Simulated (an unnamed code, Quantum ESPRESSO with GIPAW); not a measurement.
**NaOH: NMR parameters from first principles**

Wanted: NMR shieldings and quadrupolar couplings for each site of NaOH.

Method: DFT, PBE, plane-wave PAW (pslibrary 1.0.0 recipes), scalar-relativistic, GIPAW; a patched development version of the program, in Quantum ESPRESSO with GIPAW 8.0dev (patched build).

## 1. Set-up

Symmetry: P2_1/m, No. 11, monoclinic system. Conventional cell: a = 3.345 Å, b = 3.445 Å, c = 5.858 Å, α = 90.00°, β = 102.58°, γ = 90.00°. Nearest to Na lie 5 O at 2.35 to 2.44 Å. Nearest to O lie 1 H at 0.97 Å and 5 Na at 2.35 to 2.44 Å. Nearest to H lie 1 O at 0.97 Å. Farther neighbours and most contacts between anions are not listed.

Structure file:

```cif
data_structure
_symmetry_space_group_name_H-M 'P 1'
_symmetry_Int_Tables_number 1
_cell_length_a 3.3450
_cell_length_b 3.4450
_cell_length_c 5.8575
_cell_angle_alpha 90.000
_cell_angle_beta 102.577
_cell_angle_gamma 90.000
_cell_volume 65.88
loop_
_atom_site_label
_atom_site_type_symbol
_atom_site_fract_x
_atom_site_fract_y
_atom_site_fract_z
_atom_site_occupancy
Na1 Na 0.31910 0.25000 0.17646 1
Na2 Na 0.68090 0.75000 0.82354 1
O3 O 0.16624 0.25000 0.76623 1
O4 O 0.83376 0.75000 0.23377 1
H5 H 0.06202 0.25000 0.59782 1
H6 H 0.93798 0.75000 0.40218 1
```

The cell is an entry of the Crystallography Open Database; it need not be the form that is stable at ambient conditions.

This structure had its atoms relaxed beforehand (DFT, PBE-D3(BJ), plane-wave PAW (pslibrary 1.0.0 recipes), Quantum ESPRESSO with GIPAW), starting from the database entry, since shieldings follow bond lengths closely.

## 2. Ground state

First the ground state. The response equations take the occupied wavefunctions as exact, so conv_thr is set much tighter than for an energy. No empty states are asked for: the response is solved without them. The D3 switch adds an energy alone and leaves the states untouched. The mesh has a spacing of 0.39 Å⁻¹ at most. The PAW files were made with ld1.x from the pslibrary 1.0.0 recipes, with GIPAW reconstruction switched on.

The input, scf.in:

```
&control
  calculation = 'scf'
  prefix = 'x'
  outdir = './tmp/'
  pseudo_dir = './'
/
&system
  ibrav = 0
  nat = 6
  ntyp = 3
  ecutwfc = 75
  ecutrho = 450
  nbnd = 16
  vdw_corr = 'grimme-d3'
  dftd3_version = 4
/
&electrons
  conv_thr = 1.0d-10
  mixing_beta = 0.7
  electron_maxstep = 100
/
ATOMIC_SPECIES
  Na 22.990 Na.pbe-spn-kjpaw_psl.1.0.0-gipaw.UPF
  O 15.999 O.pbe-n-kjpaw_psl.1.0.0-gipaw.UPF
  H 1.008 H.pbe-kjpaw_psl.1.0.0-gipaw.UPF
CELL_PARAMETERS angstrom
  3.34500000 0.00000000 0.00000000
  0.00000000 3.44500000 0.00000000
  -1.27549233 0.00000000 5.71695181
ATOMIC_POSITIONS crystal
  Na 0.31910133 0.25000000 0.17646227
  Na 0.68089867 0.75000000 0.82353773
  O 0.16623562 0.25000000 0.76622608
  O 0.83376438 0.75000000 0.23377392
  H 0.06202496 0.25000000 0.59781726
  H 0.93797504 0.75000000 0.40218274
K_POINTS automatic
  5 5 3 1 1 1
```

Command:

```
$ mpirun -np 2 pw.x -nk 2 -in scf.in > scf.out
```

What it wrote:

```text
using ibrav=0 with symmetry is DISCOURAGED, use correct ibrav instead

     bravais-lattice index     =            0
     lattice parameter (alat)  =       6.3211  a.u.
     unit-cell volume          =     444.5765 (a.u.)^3
     number of atoms/cell      =            6
     number of atomic types    =            3
     number of electrons       =        32.00
     number of Kohn-Sham states=           16
     kinetic-energy cutoff     =      75.0000  Ry
     charge density cutoff     =     450.0000  Ry
     scf convergence threshold =      1.0E-10
     mixing beta               =       0.7000
     number of iterations used =            8  plain     mixing
     Exchange-correlation= SLA-PW-PBX-PBC
                           (   1   4   3   4   0   0   0)
[...]
Na                9.00    22.99000     Na( 1.00)
     O                 6.00    15.99900     O ( 1.00)
     H                 1.00     1.00800     H ( 1.00)

      4 Sym. Ops., with inversion, found ( 2 have fractional translation)
[...]
DFT-D3 Dispersion Correction (3-body terms):
       Reference C6 values for interpolation:

         atom   Coordination number   C6
         H          0.912             6.05
         H          0.000            15.18
         O          0.000            31.01
         O          0.993            25.63
         O          1.989            20.74
         Na         0.000          3216.06
         Na         0.968           372.21

       Values used:

         atom   Coordination number  R0_AB[au]  C6      C8
         Na        12.575            3.504    372.21  48432.19
         Na        12.575            3.504    372.21  48432.19
         O          5.437            2.345     20.74    418.58
         O          5.437            2.345     20.74    418.58
         H          1.386            2.062      6.06     73.27
         H          1.386            2.062      6.06     73.27

         Molecular C6 ( Ry / a.u.^6 ) =      2546.37

     number of k points=    24
[...]
Dense  grid:    71681 G-vectors     FFT dimensions: (  45,  48,  75)

     Smooth grid:    39025 G-vectors     FFT dimensions: (  36,  36,  64)

     Initial potential from superposition of free atoms

     starting charge      31.9874, renormalised to      32.0000
     Starting wfcs are   20 randomized atomic wfcs

     Self-consistent Calculation

     iteration #  1     ecut=    75.00 Ry     beta= 0.70
     Davidson diagonalization with overlap
     ethr =  1.00E-02,  avg # of iterations =  2.0

     total energy              =    -303.76929994 Ry
     estimated scf accuracy    <       1.33072286 Ry

     iteration #  2     ecut=    75.00 Ry     beta= 0.70
     Davidson diagonalization with overlap
     ethr =  4.16E-03,  avg # of iterations =  6.2

     total energy              =    -304.26189935 Ry
     estimated scf accuracy    <       1.55833501 Ry

     iteration #  3     ecut=    75.00 Ry     beta= 0.70
     Davidson diagonalization with overlap
     ethr =  4.16E-03,  avg # of iterations =  2.0

     total energy              =    -304.08852990 Ry
     estimated scf accuracy    <       0.40700519 Ry

[...]
total energy              =    -304.50888209 Ry
[...]
iteration # 36     ecut=    75.00 Ry     beta= 0.70
     Davidson diagonalization with overlap
     ethr =  1.70E-11,  avg # of iterations =  5.9

     total energy              =    -304.50888209 Ry
     estimated scf accuracy    <          1.2E-10 Ry

     iteration # 37     ecut=    75.00 Ry     beta= 0.70
     Davidson diagonalization with overlap
     c_bands:  1 eigenvalues not converged
     ethr =  3.90E-13,  avg # of iterations = 14.7

     End of self-consistent calculation
     [one-electron energies left out]

!    total energy              =    -304.50888209 Ry
     total all-electron energy =      -953.439511 Ry
     estimated scf accuracy    <          3.4E-11 Ry

     The total energy is the sum of the following terms:
     one-electron contribution =    -181.38422564 Ry
     hartree contribution      =     105.24542076 Ry
     xc contribution           =     -46.06479370 Ry
     ewald contribution        =    -132.76105354 Ry
     DFT-D3 Dispersion         =      -0.05274695 Ry
     one-center paw contrib.   =     -49.49148302 Ry

     convergence has been achieved in  37 iterations
[...]
JOB DONE.
```

It converged in 37 cycles to an estimated accuracy of 3e-11 Ry, on 24 irreducible k-points.

## 3. GIPAW: job nmr

The job finds the current that a weak uniform field induces (applied as a long wave, q_gipaw) and the field that this current makes at each nucleus. On atoms with p or d valence electrons much of the paramagnetic part arises close to the nucleus, where the PAW partial waves rebuild the true states. pawproj makes the reconstruction use the PAW data sets' own projectors.

The input, nmr.in:

```
&inputgipaw
  job = 'nmr'
  prefix = 'x'
  tmp_dir = './tmp/'
  restart_mode = 'from_scratch'
  verbosity = 'low'
  q_gipaw = 0.01
  spline_ps = .true.
  conv_threshold = 1.0d-14
  use_nmr_macroscopic_shape = .true.
  pawproj(1) = .true.
  pawproj(2) = .true.
  pawproj(3) = .true.
/
```

Command:

```
$ mpirun -np 2 gipaw.x -nk 2 -in nmr.in > nmr.out
```

What it wrote:

```text
[banner, memory and clock lines left out]
[a note of our patched build left out]

     Parallelizing q-star over 1 images

     IMPORTANT: XC functional enforced from input :
     Exchange-correlation= PBE
                           (   1   4   3   4   0   0   0)
     Any further DFT definition will be discarded
     Please, verify this is what you really want
[...]
projs nearly linearly dependent: l=0  n1,n2= 1, 2  s=  0.99968852
[...]
alpha_pv=     97.9836 eV

     spline_ps is .false., expect some extrapolation errors

     q-space interpolation up to    90.00 Rydberg

     GIPAW job: nmr
     NMR macroscopic correction: yes
             0.6667          0.0000          0.0000
             0.0000          0.6667          0.0000
             0.0000          0.0000          0.6667
[...]
Computing the magnetic susceptibility     isolve=0    ethr=  0.1000E-13
     Starting from scratch
     k-point #    1 of    12      pool #  1
     cdiaghg: 12 of 59 basis vectors are nearly dependent and left out; further cases are not reported
[...]
cdiaghg: 7 of 52 basis vectors are nearly dependent and left out; further cases are not reported
     cdiaghg: 7 of 52 basis vectors are nearly dependent and left out; further cases are not reported
[...]
End of magnetic susceptibility calculation

     f-sum rule (1st term):
           -25.6081          0.0000         -0.0082
             0.0000        -25.6097          0.0000
            -0.0080          0.0000        -25.7018

     f-sum rule (2nd term):
            -1.1481          0.0000          0.0082
             0.0000         -1.1478          0.0000
             0.0080          0.0000         -1.0665

     f-sum rule (should be   -26.7645):
           -26.7563          0.0000         -0.0000
             0.0000        -26.7576          0.0000
             0.0001          0.0000        -26.7683

[... susceptibilities left out ...]
     Contributions to the NMR chemical shifts: -------------------------------

     Macroscopic shape contribution in ppm:                    7.12
             7.2401         -0.0000         -0.0313
            -0.0000          7.2172         -0.0000
            -0.0283         -0.0000          6.9103

     Core contribution in ppm:

     Atom  1  Na  pos: (  0.251814  0.257474  0.301592)  core sigma:         377.27
     Atom  2  Na  pos: (  0.366873  0.772422  1.407511)  core sigma:         377.27
     Atom  3  O   pos: ( -0.125936  0.257474  1.309560)  core sigma:         271.07
     Atom  4  O   pos: (  0.744623  0.772422  0.399544)  core sigma:         271.07
     Atom  5  H   pos: ( -0.165931  0.257474  1.021732)  core sigma:           0.00
     Atom  6  H   pos: (  0.784617  0.772422  0.687372)  core sigma:           0.00

     Bare contribution in ppm:

     Atom  1  Na  pos: (  0.251814  0.257474  0.301592)  bare sigma:         123.92
[...]
Atom  2  Na  pos: (  0.366873  0.772422  1.407511)  bare sigma:         123.92
[...]
Atom  3  O   pos: ( -0.125936  0.257474  1.309560)  bare sigma:          77.05
[...]
Atom  4  O   pos: (  0.744623  0.772422  0.399544)  bare sigma:          77.05
[...]
Atom  5  H   pos: ( -0.165931  0.257474  1.021732)  bare sigma:          25.61
[...]
Atom  6  H   pos: (  0.784617  0.772422  0.687372)  bare sigma:          25.61
[...]
Diamagnetic contribution in ppm:

     Atom  1  Na  pos: (  0.251814  0.257474  0.301592)  dia sigma:         108.36
[...]
Atom  2  Na  pos: (  0.366873  0.772422  1.407511)  dia sigma:         108.36
[...]
Atom  3  O   pos: ( -0.125936  0.257474  1.309560)  dia sigma:          17.41
[...]
Atom  4  O   pos: (  0.744623  0.772422  0.399544)  dia sigma:          17.41
[...]
Atom  5  H   pos: ( -0.165931  0.257474  1.021732)  dia sigma:           1.10
[...]
Atom  6  H   pos: (  0.784617  0.772422  0.687372)  dia sigma:           1.10
[...]
Paramagnetic contribution in ppm:

     Atom  1  Na  pos: (  0.251814  0.257474  0.301592)  para sigma:         583.82
[...]
Atom  2  Na  pos: (  0.366873  0.772422  1.407511)  para sigma:         583.82
[...]
Atom  3  O   pos: ( -0.125936  0.257474  1.309560)  para sigma:         123.26
[...]
Atom  4  O   pos: (  0.744623  0.772422  0.399544)  para sigma:         123.26
[...]
Atom  5  H   pos: ( -0.165931  0.257474  1.021732)  para sigma:           0.00
[...]
Atom  6  H   pos: (  0.784617  0.772422  0.687372)  para sigma:           0.00
[...]
Paramagnetic US occ-occ contribution in ppm:

     Atom  1  Na  pos: (  0.251814  0.257474  0.301592)  para_oo sigma:          -2.40
[...]
Atom  2  Na  pos: (  0.366873  0.772422  1.407511)  para_oo sigma:          -2.40
[...]
Atom  3  O   pos: ( -0.125936  0.257474  1.309560)  para_oo sigma:          -0.63
[...]
Atom  4  O   pos: (  0.744623  0.772422  0.399544)  para_oo sigma:          -0.63
[...]
Atom  5  H   pos: ( -0.165931  0.257474  1.021732)  para_oo sigma:           0.00
[...]
Atom  6  H   pos: (  0.784617  0.772422  0.687372)  para_oo sigma:           0.00
[...]
Paramagnetic US L_R Q_R contribution in ppm:

     Atom  1  Na  pos: (  0.251814  0.257474  0.301592)  para_lq sigma:        -668.47
[...]
Atom  2  Na  pos: (  0.366873  0.772422  1.407511)  para_lq sigma:        -668.47
[...]
Atom  3  O   pos: ( -0.125936  0.257474  1.309560)  para_lq sigma:        -217.64
[...]
Atom  4  O   pos: (  0.744623  0.772422  0.399544)  para_lq sigma:        -217.64
[...]
Atom  5  H   pos: ( -0.165931  0.257474  1.021732)  para_lq sigma:           0.00
[...]
Atom  6  H   pos: (  0.784617  0.772422  0.687372)  para_lq sigma:           0.00
[...]
Total NMR chemical shifts in ppm: ---------------------------------------
     (adopting the Simpson convention for anisotropy and asymmetry)-----------

     Atom  1  Na  pos: (  0.251814  0.257474  0.301592)  Total sigma:         529.62
           533.4853          0.0000         -0.1037
            -0.0000        535.6841         -0.0000
             0.1638         -0.0000        519.6902

     Na      1    anisotropy:    -14.89    eta:    0.2214
[...]
Atom  2  Na  pos: (  0.366873  0.772422  1.407511)  Total sigma:         529.62
[... its tensor is left out ...]
     Atom  3  O   pos: ( -0.125936  0.257474  1.309560)  Total sigma:         277.63
           259.3697         -0.0000          8.8652
            -0.0000        263.4910         -0.0000
             5.2802          0.0000        310.0439

     O       3    anisotropy:     50.07    eta:    0.1525
[...]
Atom  4  O   pos: (  0.744623  0.772422  0.399544)  Total sigma:         277.63
[... its tensor is left out ...]
     Atom  5  H   pos: ( -0.165931  0.257474  1.021732)  Total sigma:          33.83
            27.6087          0.0000          2.1708
             0.0000         29.5631          0.0000
             2.3049          0.0000         44.3037

     H       5    anisotropy:     16.16    eta:    0.2088
[...]
Atom  6  H   pos: (  0.784617  0.772422  0.687372)  Total sigma:          33.83
[... its tensor is left out ...]
```

The f-sum rule is met to 0.0082 of 26.8 (0.03 %). Converged shieldings require that this miss be small, but a small miss does not prove them.

From the symmetric part of each tensor, with principal values σ11 ≤ σ22 ≤ σ33: σ_iso is their mean, the span is σ33 − σ11 and the skew 3(σ_iso − σ22)/span. (gipaw.x prints an anisotropy in another convention.)

```
site  atom no.  atoms in cell  σ_iso (ppm)  span (ppm)   skew
  Na         1              2        522.5        15.7  -0.72
   O         3              2        270.5        52.9   0.81
   H         5              2        26.70       17.62   0.74
```

The printed totals hold a macroscopic shape term of 7.1 ppm, which is taken off the shieldings here and below (some reference lines add a sphere's term back, as they say). It is the term of a spherical sample, from the valence susceptibility, a rough estimate, since the susceptibility converges slowly and lacks part of the PAW terms. Differences within the crystal don't depend on it, but shieldings of different compounds can't be compared to better than a few ppm without it.

In this run the largest span is that of O (site symmetry m), with principal values 251.2, 256.3 and 304.1 ppm. On O the most shielded direction lies along its short bond to H: a field along the bond can't mix the bonding orbital with those across it, so the paramagnetic term is smallest there. On H the most shielded direction lies along its short bond to O.

## 4. Field gradients

23Na, 2H and 17O have a quadrupole moment, which couples to the field gradient and broadens the lines. The gradient is a property of the ground-state density and needs no response; it is taken from a second code that counts the whole PAW charge. C_Q = eQV_zz/h, with Q = 0.104 barn for 23Na, 0.00285783 barn for 2H, -0.02558 barn for 17O.

This step: DFT, PBE, plane-wave PAW, default files (PAW set soft_2), scalar-relativistic, field gradients (unnamed code), on the same atoms.

The input, input.yaml:

```yaml
crystal:
  lattice:
    - [3.345, 0.0, 0.0]
    - [0.0, 3.445, 0.0]
    - [-1.2754923347, 0.0, 5.7169518122]
  atoms:
    - { symbol: Na, position: [0.319101334, 0.25, 0.176462274] }
    - { symbol: Na, position: [0.680898666, 0.75, 0.823537726] }
    - { symbol: O, position: [0.166235621, 0.25, 0.7662260818] }
    - { symbol: O, position: [0.833764379, 0.75, 0.2337739182] }
    - { symbol: H, position: [0.0620249609, 0.25, 0.5978172595] }
    - { symbol: H, position: [0.9379750391, 0.75, 0.4021827405] }
kpoints:
  mp_grid: { grid: [5, 5, 3] }
scf:
  occupations: { method: fixed }
hamiltonian:
  xc: pbe
output:
  forces: false
  stress: false
  efg:
    quadrupole_moments_barn: { Na: 0.104, O: -0.02558, H: 0.00285783 }
  write_density: true
  write_potential: true
  elf: true
  volumetric_format: npy
```

Command:

```
$ dft run input.yaml --threads 2 --pin off --max-ram 4096MiB --backend cpu --events-out ev --progress --plain --runs-dir out
```

What it wrote:

```text
[... set-up, SCF cycles and energies left out ...]
--- PAW observables at the nuclei: V_zz in 10²¹ V/m², potentials from the cell's mean, atoms counted from 1 ---
  atom   1  Na V_zz =    +1.643488   η = 0.1522   by run symmetry: allowed   C_q = +4.1329 MHz
  atom   2  Na V_zz =    +1.643488   η = 0.1522   by run symmetry: allowed   C_q = +4.1329 MHz
  atom   3  O  V_zz =   +14.644967   η = 0.0648   by run symmetry: allowed   C_q = -9.0582 MHz
  atom   4  O  V_zz =   +14.644967   η = 0.0648   by run symmetry: allowed   C_q = -9.0582 MHz
  atom   5  H  V_zz =    +4.455965   η = 0.0101   by run symmetry: allowed   C_q = +0.3079 MHz
  atom   6  H  V_zz =    +4.455965   η = 0.0101   by run symmetry: allowed   C_q = +0.3079 MHz
--- Band table (eV; the first three rows and the last of 24) ---
  k-point 0: bands = ["-47.3905", "-47.3767", "-19.4212", "-19.3578", "-19.2809", "-19.2782", "-19.2386", "-19.2303", "-15.5457", "-15.1615", "-3.5938", "-2.0838", "1.2676", "1.5760", "1.6144", "1.6345", "4.6222", "10.1868", "10.2444", "12.7266", "13.4315", "15.5190"]
  k-point 1: bands = ["-47.3904", "-47.3768", "-19.4166", "-19.3673", "-19.2812", "-19.2775", "-19.2383", "-19.2310", "-15.4737", "-15.2274", "-3.3210", "-2.5168", "1.3511", "1.4872", "1.5414", "1.7022", "5.3695", "8.4438", "11.4924", "12.6066", "13.9115", "14.4418"]
  k-point 2: bands = ["-47.3884", "-47.3772", "-19.4176", "-19.3820", "-19.2855", "-19.2744", "-19.2647", "-19.2399", "-15.4486", "-15.1381", "-3.4171", "-2.1913", "0.8171", "0.9694", "1.5818", "1.6144", "5.5088", "10.3694", "10.5456", "12.1628", "13.3340", "13.7464"]
  k-point 23: bands = ["-47.3795", "-47.3781", "-19.3928", "-19.3786", "-19.3372", "-19.3270", "-19.2721", "-19.2668", "-15.2105", "-15.1235", "-2.8144", "-2.4722", "0.3673", "0.4990", "0.7534", "0.8459", "8.7132", "10.1656", "10.5883", "11.6020", "12.2164", "12.3670"]

[the lines on potentials at the nuclei are left out]
```

Run time: 0.95 s. Hardware: 2 threads; peak memory 0.32 GiB; 1.7 s of CPU time.

The same from gipaw.x, job efg, which warns that it leaves out the neighbours' augmentation charge. V_zz in 10²¹ V/m²:

```
site  unnamed  gipaw.x  η_Q, first  η_Q, second
  Na   1.643    1.572        0.15         0.17
   O  14.645   14.281        0.06         0.07
   H   4.456    5.649        0.01         0.01
```

Among gradients over 0.05 the ratio is farthest from one on H, by 27 %; the first column is used below.

Among nuclei of half-integer spin the second-order effect is largest for 17O on O (spin 5/2, C_Q -9.06 MHz): at 9.4 T it moves the centre of gravity of the MAS line by -167 ppm from δ_iso, and by a quarter of that at twice the field, by δ_Q = −(3/40)(C_Q/ν0)²(1 + η²/3)[I(I+1) − 3/4]/[I²(2I−1)²] × 10⁶ ppm with ν0 = 54.3 MHz.

[end of part 1 of 2]

[Banner, clock, file and message-heading lines were taken out of the pw.x and gipaw.x logs.]

[Logs are printed without paths, hosts, clocks, repeated set-up lines and the standing remarks that a program may print on its own settings, such as how far it seeks lower states.]

[Hosts, paths, dates, database ids (printed as entryN), source tags and the programs' standing remarks are cut or masked in the printed files.]

[Where no reference line passes its bar on scatter, no shift is given, so a measured shift of this compound may stand uncompared.]
